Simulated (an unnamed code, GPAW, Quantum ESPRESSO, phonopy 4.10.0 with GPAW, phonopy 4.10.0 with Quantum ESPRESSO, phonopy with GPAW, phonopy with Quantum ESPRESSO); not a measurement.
## HfO2 (Fm-3m): converging finite-displacement phonons

Wanted: convergence of finite-displacement phonons of HfO2 (Fm-3m).

Method: DFT LDA, scalar-relativistic, plane waves, JTH PAW pseudopotentials (first level), in Quantum ESPRESSO 7.5.

### Step 1. Set-up

It takes space group Fm-3m (No. 225, cubic). The conventional cell has a = 5.115 Å, b = 5.115 Å, c = 5.115 Å, α = 90.00°, β = 90.00°, γ = 90.00°. Nearest to Hf lie 8 O at 2.21 Å. Nearest to O lie 4 Hf at 2.21 Å. Farther neighbours and most contacts between anions are not listed.

### Step 2. A probe with smearing

A cheap run with smearing and empty bands tells whether the crystal has a gap, which sets the smearing width and the k meshes later on.

This step: DFT LDA, scalar-relativistic, plane waves, PAW; PAW set soft_1 (unnamed code).

input.yaml

```yaml
crystal:
  lattice:
    - [0.0, 2.5575, 2.5575]
    - [2.5575, 0.0, 2.5575]
    - [2.5575, 2.5575, 0.0]
  atoms:
    - { symbol: Hf, position: [0.0, 0.0, 0.0] }
    - { symbol: O, position: [0.25, 0.25, 0.25] }
    - { symbol: O, position: [0.75, 0.75, 0.75] }
kpoints:
  mp_grid: { grid: [6, 6, 6] }
hamiltonian:
  xc: lda
  pseudopotentials: { kind: paw, paw: { folder: soft_1 }, xc_functional: pbe }
scf:
  occupations: { method: gaussian, width: 0.1 }
output:
  forces: true
  stress: true
  eigenvalues: true
```

Launch:

```
$ dft run input.yaml --threads 4 --pin off --max-ram 9216MiB --backend cpu --events-out ev --progress --plain --runs-dir out
```

Numbers of over 12 decimals in the logs are rounded to 6 here.

Output:

```text
Engine: dft, aarch64-unknown-linux-gnu
Pseudopotentials: kind: paw
Pseudopotential: Hf, paw, valence charge 26, recommended cutoff 420 eV (normal), soft_1/Hf.paw
Pseudopotential: O, paw, valence charge 6, recommended cutoff 420 eV (normal), soft_1/O.paw
Functional definition: SPW92
  exchange = slater_x
  correlation = pw_c
Crystal: 3 atoms, lattice volume = 33.456 Å³
Basis set: ecut = 420 eV, 645 PW (Γ)
Bands: 23, of which v1, the nominal top of the filled ones, is band 19 counted from 1 (18 counted from 0)
Symmetry: 48 space group operations
Space group: Fm-3m (ITA 225), of the structure as read, at distance tolerance 3.2e-5 Å
k-points: 16 of 216
Non-local potential: Hf, projectors of the file, l = 0: 3, l = 1: 2, l = 2: 2, l = 3: 3
Non-local potential: O, projectors of the file, l = 0: 2, l = 1: 2, l = 2: 1
PAW form: soft (Blöchl's): semilocal exchange-correlation on the pseudo side does not see the compensation charge
[...]
E_core_change = 2.650931  (= ΣΔE_core)
  E_smearing   = -0.000000  (= −TS)
  E_closure    = 0.000000  (closes the sum)
  Σ components = -16593.501882   (vs F -16593.501882, Δ=0.00e0)
--- Forces (eV/Å), atoms counted from 1 ---
  atom   1  Hf    -0.00000000     0.00000000    -0.00000000
  atom   2  O     -0.00000000    -0.00000000     0.00000000
  atom   3  O     -0.00000000     0.00000000    -0.00000000
  max |Σ_I F_I| component: 1.73e-18 eV/Å
--- Stress (GPa, compression-positive) ---
      -16.458963      -0.000000       0.000000
       -0.000000     -16.458963      -0.000000
        0.000000      -0.000000     -16.458963
  P = ⅓ Tr σ = -16.4590 GPa (-164.590 kbar)
--- Band table (eV; the first three rows and the last of 16) ---
  k-point 0: bands = [... 15 lower, 8.6330, 13.3097, 13.3097, 13.3097, 17.5526, 17.5526, 19.3268, 23.9601]
  k-point 1: bands = [... 15 lower, 9.3413, 12.5516, 12.8496, 12.8496, 17.9945, 17.9945, 20.2770, 22.9405]
  k-point 2: bands = [... 15 lower, 10.6485, 11.3619, 12.2527, 12.2527, 18.3420, 18.3420, 20.4778, 23.0453]
  k-point 15: bands = [... 15 lower, 10.9078, 11.8454, 12.4609, 13.7738, 18.1046, 18.9693, 20.4467, 21.1055]
[key lines of the parts left out:]
SCF converged after 8 iterations
Free energy (F): -16593.501882 eV
Fermi energy:    15.675086 eV
```

Wall time 0.57 s (4 threads of Arm Neoverse V1, shared host); peak memory 0.28 GiB.

Worked out from the results:

| Quantity | Value |
| --- | --- |
| pressure | -16.46 GPa |
| gap on the k-mesh | 3.506 eV |
| volume per atom | 11.15 Å³ |

A gap of 3.5 eV opens on this mesh, so the crystal is taken as an insulator; the start stands at -16 GPa.

### Step 3. Relaxing the cell, Quantum ESPRESSO LDA

A level has its own equilibrium cell, which is sought here; levels that aren't relaxed below take the first one's cell. Plane waves with JTH PAW potentials: the basis doesn't move with the atoms and converges with the cutoff.

This step: DFT LDA, scalar-relativistic, plane waves, JTH PAW pseudopotentials (Quantum ESPRESSO 7.5).

relax.py

```python
import os
import numpy as np
from ase.io import read, write
from ase.calculators.espresso import Espresso, EspressoProfile
from ase.constraints import FixSymmetry
from ase.optimize import BFGS
from ase.filters import FrechetCellFilter

def calculator(label):
    return Espresso(profile=EspressoProfile(command='mpirun -n 4 pw.x -nk 4', pseudo_dir=os.path.abspath('pseudo')), directory=label,
                    pseudopotentials={'Hf': 'Hf.upf', 'O': 'O.upf'}, kpts=(6, 6, 6),
                    input_data=dict(ecutwfc=68.0, ecutrho=340.0, occupations='smearing', smearing='gaussian', degauss=0.002, conv_thr=1e-10,
                                    mixing_beta=0.7, electron_maxstep=200, tprnfor=True, tstress=True))

atoms = read('POSCAR')
atoms.set_constraint(FixSymmetry(atoms, symprec=1e-3))
atoms.calc = calculator('relax')
opt = BFGS(FrechetCellFilter(atoms), trajectory='relax.traj')
if not opt.run(fmax=0.002, steps=80):
    raise RuntimeError('relaxation not converged')
print('cell', atoms.cell.cellpar().round(4), 'volume per atom', round(atoms.get_volume() / len(atoms), 4))
```

POSCAR

```
Hf O 
 1.0000000000000000
     0.0000000000000000    2.5575000000000001    2.5575000000000001
     2.5575000000000001    0.0000000000000000    2.5575000000000001
     2.5575000000000001    2.5575000000000001    0.0000000000000000
 Hf  O  
   1   2
Direct
  0.0000000000000000  0.0000000000000000 -0.0000000000000000
  0.2500000000000000  0.2500000000000000  0.2500000000000000
  0.7500000000000000  0.7500000000000000  0.7500000000000000
```

Launch:

```
$ python relax.py
```

Output:

```text
[clock times left out]
Step          Energy          fmax
BFGS:    0   -10342.963275        1.366965
BFGS:    1   -10343.033315        1.057143
BFGS:    2   -10343.127007        0.110906
BFGS:    3   -10343.128351        0.007667
BFGS:    4   -10343.128330        0.000113
cell [ 3.5214  3.5214  3.5214 60.     60.     60.    ] volume per atom 10.2922
```

The steps of the relaxation:

```
step  energy less that of the first step (eV)  volume (Å³)
   1                                   0.0000        33.46
   2                                  -0.0700        32.81
   3                                  -0.1637        30.69
   4                                  -0.1651        30.89
   5                                  -0.1651        30.88
```

```
conventional cell, symmetrised  before  after  change
                         a (Å)   5.115  4.980  -2.6 %
                         b (Å)   5.115  4.980  -2.6 %
                         c (Å)   5.115  4.980  -2.6 %
              volume (Å³/atom)   11.15  10.29  -7.7 %
```

Final coordinates:

```cif
data_structure
_symmetry_space_group_name_H-M 'P 1'
_symmetry_Int_Tables_number 1
_cell_length_a 3.5214
_cell_length_b 3.5214
_cell_length_c 3.5214
_cell_angle_alpha 60.000
_cell_angle_beta 60.000
_cell_angle_gamma 60.000
_cell_volume 30.88
loop_
_atom_site_label
_atom_site_type_symbol
_atom_site_fract_x
_atom_site_fract_y
_atom_site_fract_z
_atom_site_occupancy
Hf1 Hf 0.00000 0.00000 0.00000 1
O2 O 0.25000 0.25000 0.25000 1
O3 O 0.75000 0.75000 0.75000 1
```

Numbers from this step:

| Quantity | Value |
| --- | --- |
| volume per atom | 10.29 Å³ |

The cutoff is raised for this step, since the stress converges more slowly than the forces and a low one would shrink the cell.

### Step 4. Displaced cells, Quantum ESPRESSO LDA (own cell)

At the zone centre all cells move alike, so single atoms of the unit cell are moved, by 0.02 Å along the few directions that symmetry leaves unlike. A plane-wave run of another program serves as the yardstick of the series.

forces.py

```python
import os
import numpy as np
from ase.io import read, write
from ase.calculators.espresso import Espresso, EspressoProfile
from glob import glob

def calculator(label):
    return Espresso(profile=EspressoProfile(command='mpirun -n 4 pw.x -nk 4', pseudo_dir=os.path.abspath('pseudo')), directory=label,
                    pseudopotentials={'Hf': 'Hf.upf', 'O': 'O.upf'}, kpts=(6, 6, 6),
                    input_data=dict(ecutwfc=50.0, ecutrho=250.0, occupations='smearing', smearing='gaussian', degauss=0.002, conv_thr=1e-10,
                                    mixing_beta=0.7, electron_maxstep=200, tprnfor=True, tstress=False))

forces = []
for name in sorted(glob('POSCAR-*')):
    atoms = read(name, format='vasp')
    atoms.calc = calculator(name.replace('POSCAR', 'disp'))
    forces.append(atoms.get_forces())
    print(name, 'energy', round(atoms.get_potential_energy(), 6), 'eV  largest force', round(float(abs(forces[-1]).max()), 5), 'eV/A', flush=True)
np.save('forces.npy', np.array(forces))
```

POSCAR

```
Hf O 
 1.0000000000000000
     0.0000000000000000    2.4900002999999984    2.4900002999999993
     2.4900002999999997    0.0000000000000000    2.4900002999999993
     2.4900003000000002    2.4900002999999984    0.0000000000000000
 Hf  O  
   1   2
Direct
  0.0000000000000000  0.0000000000000000  0.0000000000000000
  0.2500000000000000  0.2500000000000000  0.2500000000000001
  0.7499999999999999  0.7500000000000001  0.7499999999999999
```

displace.py

```python
import phonopy
from phonopy.interface.calculator import read_crystal_structure, write_supercells_with_displacements

cell, info = read_crystal_structure('POSCAR', interface_mode='vasp')
ph = phonopy.Phonopy(cell, supercell_matrix=[1, 1, 1], primitive_matrix='P')
ph.generate_displacements(distance=0.02)
write_supercells_with_displacements('vasp', ph.supercell, ph.supercells_with_displacements)
ph.save('phonopy_disp.yaml')
print(len(ph.supercells_with_displacements), 'displaced supercells of', len(ph.supercell), 'atoms')
```

Launch:

```
$ python displace.py
$ python forces.py
```

Output:

```text
POSCAR-001 energy -10343.073787 eV  largest force 0.10056 eV/A
POSCAR-002 energy -10343.072681 eV  largest force 0.17867 eV/A
```

The largest force components lie between 0.10 and 0.18 eV/Å. The forces are taken at 50 Ry, well under the cutoff of the relaxation, so they carry a larger basis error.

### Step 5. Force constants by phonopy, Quantum ESPRESSO LDA (own cell)

Forces over shifts give the constants, symmetry fills in the rest, and the drift of the forces is removed so that the acoustic modes vanish at Γ.

phonons.py

```python
import numpy as np
import phonopy

ph = phonopy.load('phonopy_disp.yaml', produce_fc=False, is_nac=False)
f = np.load('forces.npy')
ph.forces = f - f.mean(axis=1, keepdims=True)
ph.produce_force_constants()
ph.symmetrize_force_constants()
ph.run_qpoints([[0, 0, 0]])
print('THz', np.round(ph.qpoints.frequencies[0], 3))
ph.set_irreps([0, 0, 0], degeneracy_tolerance=0.05)
ph.show_irreps()
```

Launch:

```
$ python phonons.py
```

Output:

```text
THz [ 0.     0.     0.     8.001  8.001  8.001 18.214 18.214 18.214]

-------------------------------
  Irreducible representations
-------------------------------
q-point: [0. 0. 0.]
Point group: m-3m
Point group at q-point: m-3m

Original rotation matrices:

     1         2         3         4         5         6
 --------  --------  --------  --------  --------  --------
  1  0  0  -1  0  0   1  1  1  -1 -1 -1   0  1  0   0 -1  0
  0  1  0   0 -1  0   0  0 -1   0  0  1   1  0  0  -1  0  0
  0  0  1   0  0 -1  -1  0  0   1  0  0  -1 -1 -1   1  1  1

     7         8         9        10        11        12
 --------  --------  --------  --------  --------  --------
  0  0 -1   0  0  1  -1 -1 -1   1  1  1   0 -1  0   0  1  0
  1  1  1  -1 -1 -1   0  0  1   0  0 -1  -1  0  0   1  0  0
  0 -1  0   0  1  0   0  1  0   0 -1  0   0  0 -1   0  0  1

    13        14        15        16        17        18
 --------  --------  --------  --------  --------  --------
  0  0  1   0  0 -1  -1  0  0   1  0  0   0  0  1   0  0 -1
 -1 -1 -1   1  1  1   0 -1  0   0  1  0   1  0  0  -1  0  0
  1  0  0  -1  0  0   1  1  1  -1 -1 -1   0  1  0   0 -1  0

    19        20        21        22        23        24
 --------  --------  --------  --------  --------  --------
 -1  0  0   1  0  0  -1 -1 -1   1  1  1   0 -1  0   0  1  0
  1  1  1  -1 -1 -1   0  1  0   0 -1  0   0  0 -1   0  0  1
  0  0 -1   0  0  1   1  0  0  -1  0  0   1  1  1  -1 -1 -1

    25        26        27        28        29        30
 --------  --------  --------  --------  --------  --------
  0  1  0   0 -1  0   0  0 -1   0  0  1   1  0  0  -1  0  0
 -1 -1 -1   1  1  1   0 -1  0   0  1  0   0  0  1   0  0 -1
  0  0  1   0  0 -1  -1  0  0   1  0  0  -1 -1 -1   1  1  1

    31        32        33        34        35        36
 --------  --------  --------  --------  --------  --------
  1  1  1  -1 -1 -1   0  1  0   0 -1  0   0  0 -1   0  0  1
[...]
37        38        39        40        41        42
 --------  --------  --------  --------  --------  --------
[...]
43        44        45        46        47        48
 --------  --------  --------  --------  --------  --------
[...]
Transformation matrix:

 0.000  0.500  0.500
 0.500  0.000  0.500
 0.500  0.500  0.000

Rotation matrices after transformation matrix:

     E         i        C4        S4       C4^2       sgh
 --------  --------  --------  --------  --------  --------
[...]
C4        S4       C4^2       sgh       C2        sgd
 --------  --------  --------  --------  --------  --------
[...]
C4^2       sgh       C2        sgd       C3        S6
 --------  --------  --------  --------  --------  --------
[...]
C2        sgd       C3        S6        C4        S4
 --------  --------  --------  --------  --------  --------
[...]
C3        S6        C2        sgd       C3        S6
 --------  --------  --------  --------  --------  --------
[...]
C4        S4        C3        S6        C4        S4
 --------  --------  --------  --------  --------  --------
[...]
0  1  0   0 -1  0   0  0  1   0  0 -1   0  0  1   0  0 -1
  1  0  0  -1  0  0   1  0  0  -1  0  0   0 -1  0   0  1  0

    C3        S6        C2        sgd       C3        S6
 --------  --------  --------  --------  --------  --------
  0 -1  0   0  1  0  -1  0  0   1  0  0   0 -1  0   0  1  0
  0  0  1   0  0 -1   0  0  1   0  0 -1   0  0 -1   0  0  1
 -1  0  0   1  0  0   0  1  0   0 -1  0   1  0  0  -1  0  0

    C2        sgd       C3        S6        C4        S4
 --------  --------  --------  --------  --------  --------
 -1  0  0   1  0  0   0  1  0   0 -1  0   1  0  0  -1  0  0
  0  0 -1   0  0  1   0  0 -1   0  0  1   0  0 -1   0  0  1
  0 -1  0   0  1  0  -1  0  0   1  0  0   0  1  0   0 -1  0

Character table:

  1 (   0.000): T1u
    ( 3,   0.0) ( 3, 180.0) ( 1,   0.0) ( 1, 180.0) ( 1, 180.0) ( 1,   0.0)
    ( 1,   0.0) ( 1, 180.0) ( 1, 180.0) ( 1,   0.0) ( 1, 180.0) ( 1,   0.0)
    ( 1, 180.0) ( 1,   0.0) ( 1, 180.0) ( 1,   0.0) ( 0,   0.0) ( 0,   0.0)
    ( 1, 180.0) ( 1,   0.0) ( 0,   0.0) ( 0,   0.0) ( 1,   0.0) ( 1, 180.0)
    ( 0,   0.0) ( 0,   0.0) ( 1, 180.0) ( 1,   0.0) ( 0,   0.0) ( 0,   0.0)
    ( 1,   0.0) ( 1, 180.0) ( 0,   0.0) ( 0,   0.0) ( 1,   0.0) ( 1, 180.0)
    ( 0,   0.0) ( 0,   0.0) ( 1, 180.0) ( 1,   0.0) ( 0,   0.0) ( 0,   0.0)
    ( 1, 180.0) ( 1,   0.0) ( 0,   0.0) ( 0,   0.0) ( 1,   0.0) ( 1, 180.0)

  4 (   8.001): T1u
    ( 3,   0.0) ( 3, 180.0) ( 1,   0.0) ( 1, 180.0) ( 1, 180.0) ( 1,   0.0)
    ( 1,   0.0) ( 1, 180.0) ( 1, 180.0) ( 1,   0.0) ( 1, 180.0) ( 1,   0.0)
    ( 1, 180.0) ( 1,   0.0) ( 1, 180.0) ( 1,   0.0) ( 0,   0.0) ( 0,   0.0)
    ( 1, 180.0) ( 1,   0.0) ( 0,   0.0) ( 0,   0.0) ( 1,   0.0) ( 1, 180.0)
    ( 0,   0.0) ( 0,   0.0) ( 1, 180.0) ( 1,   0.0) ( 0,   0.0) ( 0,   0.0)
    ( 1,   0.0) ( 1, 180.0) ( 0,   0.0) ( 0,   0.0) ( 1,   0.0) ( 1, 180.0)
    ( 0,   0.0) ( 0,   0.0) ( 1, 180.0) ( 1,   0.0) ( 0,   0.0) ( 0,   0.0)
    ( 1, 180.0) ( 1,   0.0) ( 0,   0.0) ( 0,   0.0) ( 1,   0.0) ( 1, 180.0)

  7 (  18.214): T2g
    ( 3,   0.0) ( 3,   0.0) ( 1, 180.0) ( 1, 180.0) ( 1, 180.0) ( 1, 180.0)
    ( 1, 180.0) ( 1, 180.0) ( 1, 180.0) ( 1, 180.0) ( 1,   0.0) ( 1,   0.0)
    ( 1, 180.0) ( 1, 180.0) ( 1,   0.0) ( 1,   0.0) ( 0,   0.0) ( 0,   0.0)
    ( 1,   0.0) ( 1,   0.0) ( 0,   0.0) ( 0,   0.0) ( 1, 180.0) ( 1, 180.0)
    ( 0,   0.0) ( 0,   0.0) ( 1,   0.0) ( 1,   0.0) ( 0,   0.0) ( 0,   0.0)
    ( 1, 180.0) ( 1, 180.0) ( 0,   0.0) ( 0,   0.0) ( 1, 180.0) ( 1, 180.0)
    ( 0,   0.0) ( 0,   0.0) ( 1,   0.0) ( 1,   0.0) ( 0,   0.0) ( 0,   0.0)
    ( 1,   0.0) ( 1,   0.0) ( 0,   0.0) ( 0,   0.0) ( 1, 180.0) ( 1, 180.0)
```

Numbers from this step:

- highest optical zone-centre mode (no LO-TO term): 607.6 cm⁻¹
- lowest optical zone-centre mode: 266.9 cm⁻¹

No LO-TO term; unit eigenvectors of the mass-weighted matrix. Modes at Γ, with each element's share of the kinetic energy:

```
mode  frequency (cm⁻¹)  symmetry  Hf %  O %
   1               0.0       T1u    85   15
   2               0.0       T1u    85   15
   3               0.0       T1u    85   15
   4             266.9       T1u    15   85
   5             266.9       T1u    15   85
   6             266.9       T1u    15   85
   7             607.6       T2g     0  100
   8             607.6       T2g     0  100
   9             607.6       T2g     0  100
```

Displacements in mode 5 (266.9 cm⁻¹), the largest set to 1:
```
Hf1  0.00 -0.18 -0.04
O2   0.00  1.00  0.24
O3   0.00  1.00  0.24
```

Displacements in mode 7 (607.6 cm⁻¹), the largest set to 1:
```
Hf1  0.00  0.00  0.00
O2   1.00  0.43 -0.82
O3  -1.00 -0.43  0.82
```

The lowest optical mode at Γ lies at 267 cm⁻¹.

### Step 6. Forces on displaced atoms, shift 0.02 Å

A small shift can drown in the noise of the forces and a large one picks up anharmonic terms, so the shift is scanned. Plane waves don't move with the atoms and converge with the cutoff; the PAW setups add fixed atomic parts.

This step: DFT LDA, scalar-relativistic, plane waves, GPAW PAW setups (GPAW 26.7.0).

forces.py

```python
import os
import numpy as np
from ase.io import read, write
from gpaw import GPAW, PW, FermiDirac
from glob import glob
from ase.parallel import parprint, world

def calculator(label):
    return GPAW(mode=PW(650), xc='LDA', kpts={'size': (8, 8, 8), 'gamma': True}, occupations=FermiDirac(0.01),
                convergence={'forces': 1e-4, 'density': 1e-7}, maxiter=200, txt=label + '.txt')

forces = []
for name in sorted(glob('POSCAR-*')):
    atoms = read(name, format='vasp')
    atoms.calc = calculator(name.replace('POSCAR', 'disp'))
    forces.append(atoms.get_forces())
    parprint(name, 'energy', round(atoms.get_potential_energy(), 6), 'eV  largest force', round(float(abs(forces[-1]).max()), 5), 'eV/A', flush=True)
if world.rank == 0:
    np.save('forces.npy', np.array(forces))
```

POSCAR is that of step 4.

displace.py is that of step 4.

Launch:

```
$ python displace.py
$ mpirun -n 4 gpaw python forces.py
```

Output:

```text
POSCAR-001 energy -30.960318 eV  largest force 0.10408 eV/A
POSCAR-002 energy -30.959227 eV  largest force 0.18108 eV/A
```

The largest force components lie between 0.10 and 0.18 eV/Å.

### Step 7. From forces to phonons, shift 0.02 Å

phonons.py is that of step 5.

Launch:

```
$ python phonons.py
```

Output:

```text
THz [-0.     0.     0.     8.14   8.14   8.14  18.305 18.305 18.305]

-------------------------------
  Irreducible representations
-------------------------------
q-point: [0. 0. 0.]
Point group: m-3m
Point group at q-point: m-3m

Original rotation matrices:

     1         2         3         4         5         6
 --------  --------  --------  --------  --------  --------
  1  0  0  -1  0  0   1  1  1  -1 -1 -1   0  1  0   0 -1  0
  0  1  0   0 -1  0   0  0 -1   0  0  1   1  0  0  -1  0  0
  0  0  1   0  0 -1  -1  0  0   1  0  0  -1 -1 -1   1  1  1

     7         8         9        10        11        12
 --------  --------  --------  --------  --------  --------
[...]
13        14        15        16        17        18
 --------  --------  --------  --------  --------  --------
[...]
37        38        39        40        41        42
[...]
43        44        45        46        47        48
[...]
Transformation matrix:

 0.000  0.500  0.500
 0.500  0.000  0.500
 0.500  0.500  0.000

[...]
C4        S4       C4^2       sgh       C2        sgd
[...]
C4^2       sgh       C2        sgd       C3        S6
[...]
C2        sgd       C3        S6        C4        S4
[...]
C3        S6        C2        sgd       C3        S6
[...]
C4        S4        C3        S6        C4        S4
[...]
C3        S6        C2        sgd       C3        S6
 --------  --------  --------  --------  --------  --------
[...]
C2        sgd       C3        S6        C4        S4
 --------  --------  --------  --------  --------  --------
[...]
0  0 -1   0  0  1   0  0 -1   0  0  1   0  0 -1   0  0  1
  0 -1  0   0  1  0  -1  0  0   1  0  0   0  1  0   0 -1  0

Character table:

  1 (  -0.000): T1u
    ( 3,   0.0) ( 3, 180.0) ( 1,   0.0) ( 1, 180.0) ( 1, 180.0) ( 1,   0.0)
    ( 1,   0.0) ( 1, 180.0) ( 1, 180.0) ( 1,   0.0) ( 1, 180.0) ( 1,   0.0)
    ( 1, 180.0) ( 1,   0.0) ( 1, 180.0) ( 1,   0.0) ( 0,   0.0) ( 0,   0.0)
[...]
4 (   8.140): T1u
[...]
7 (  18.305): T2g
[...]
( 0,   0.0) ( 0,   0.0) ( 1,   0.0) ( 1,   0.0) ( 0,   0.0) ( 0,   0.0)
    ( 1,   0.0) ( 1,   0.0) ( 0,   0.0) ( 0,   0.0) ( 1, 180.0) ( 1, 180.0)
```

The highest optical mode goes from 608 cm⁻¹ in the first run to 611 cm⁻¹ in the same cell.

(Part 1 of 3 ends here.)

[Host names and launcher messages were left out of these logs when they were recorded.]

[Logs are printed without paths, hosts, clocks, repeated set-up lines and the standing remarks that a program may print on its own settings, such as how far it seeks lower states.]

[Hosts, paths, dates, database ids (printed as entryN), source tags and the programs' standing remarks are cut or masked in the printed files.]
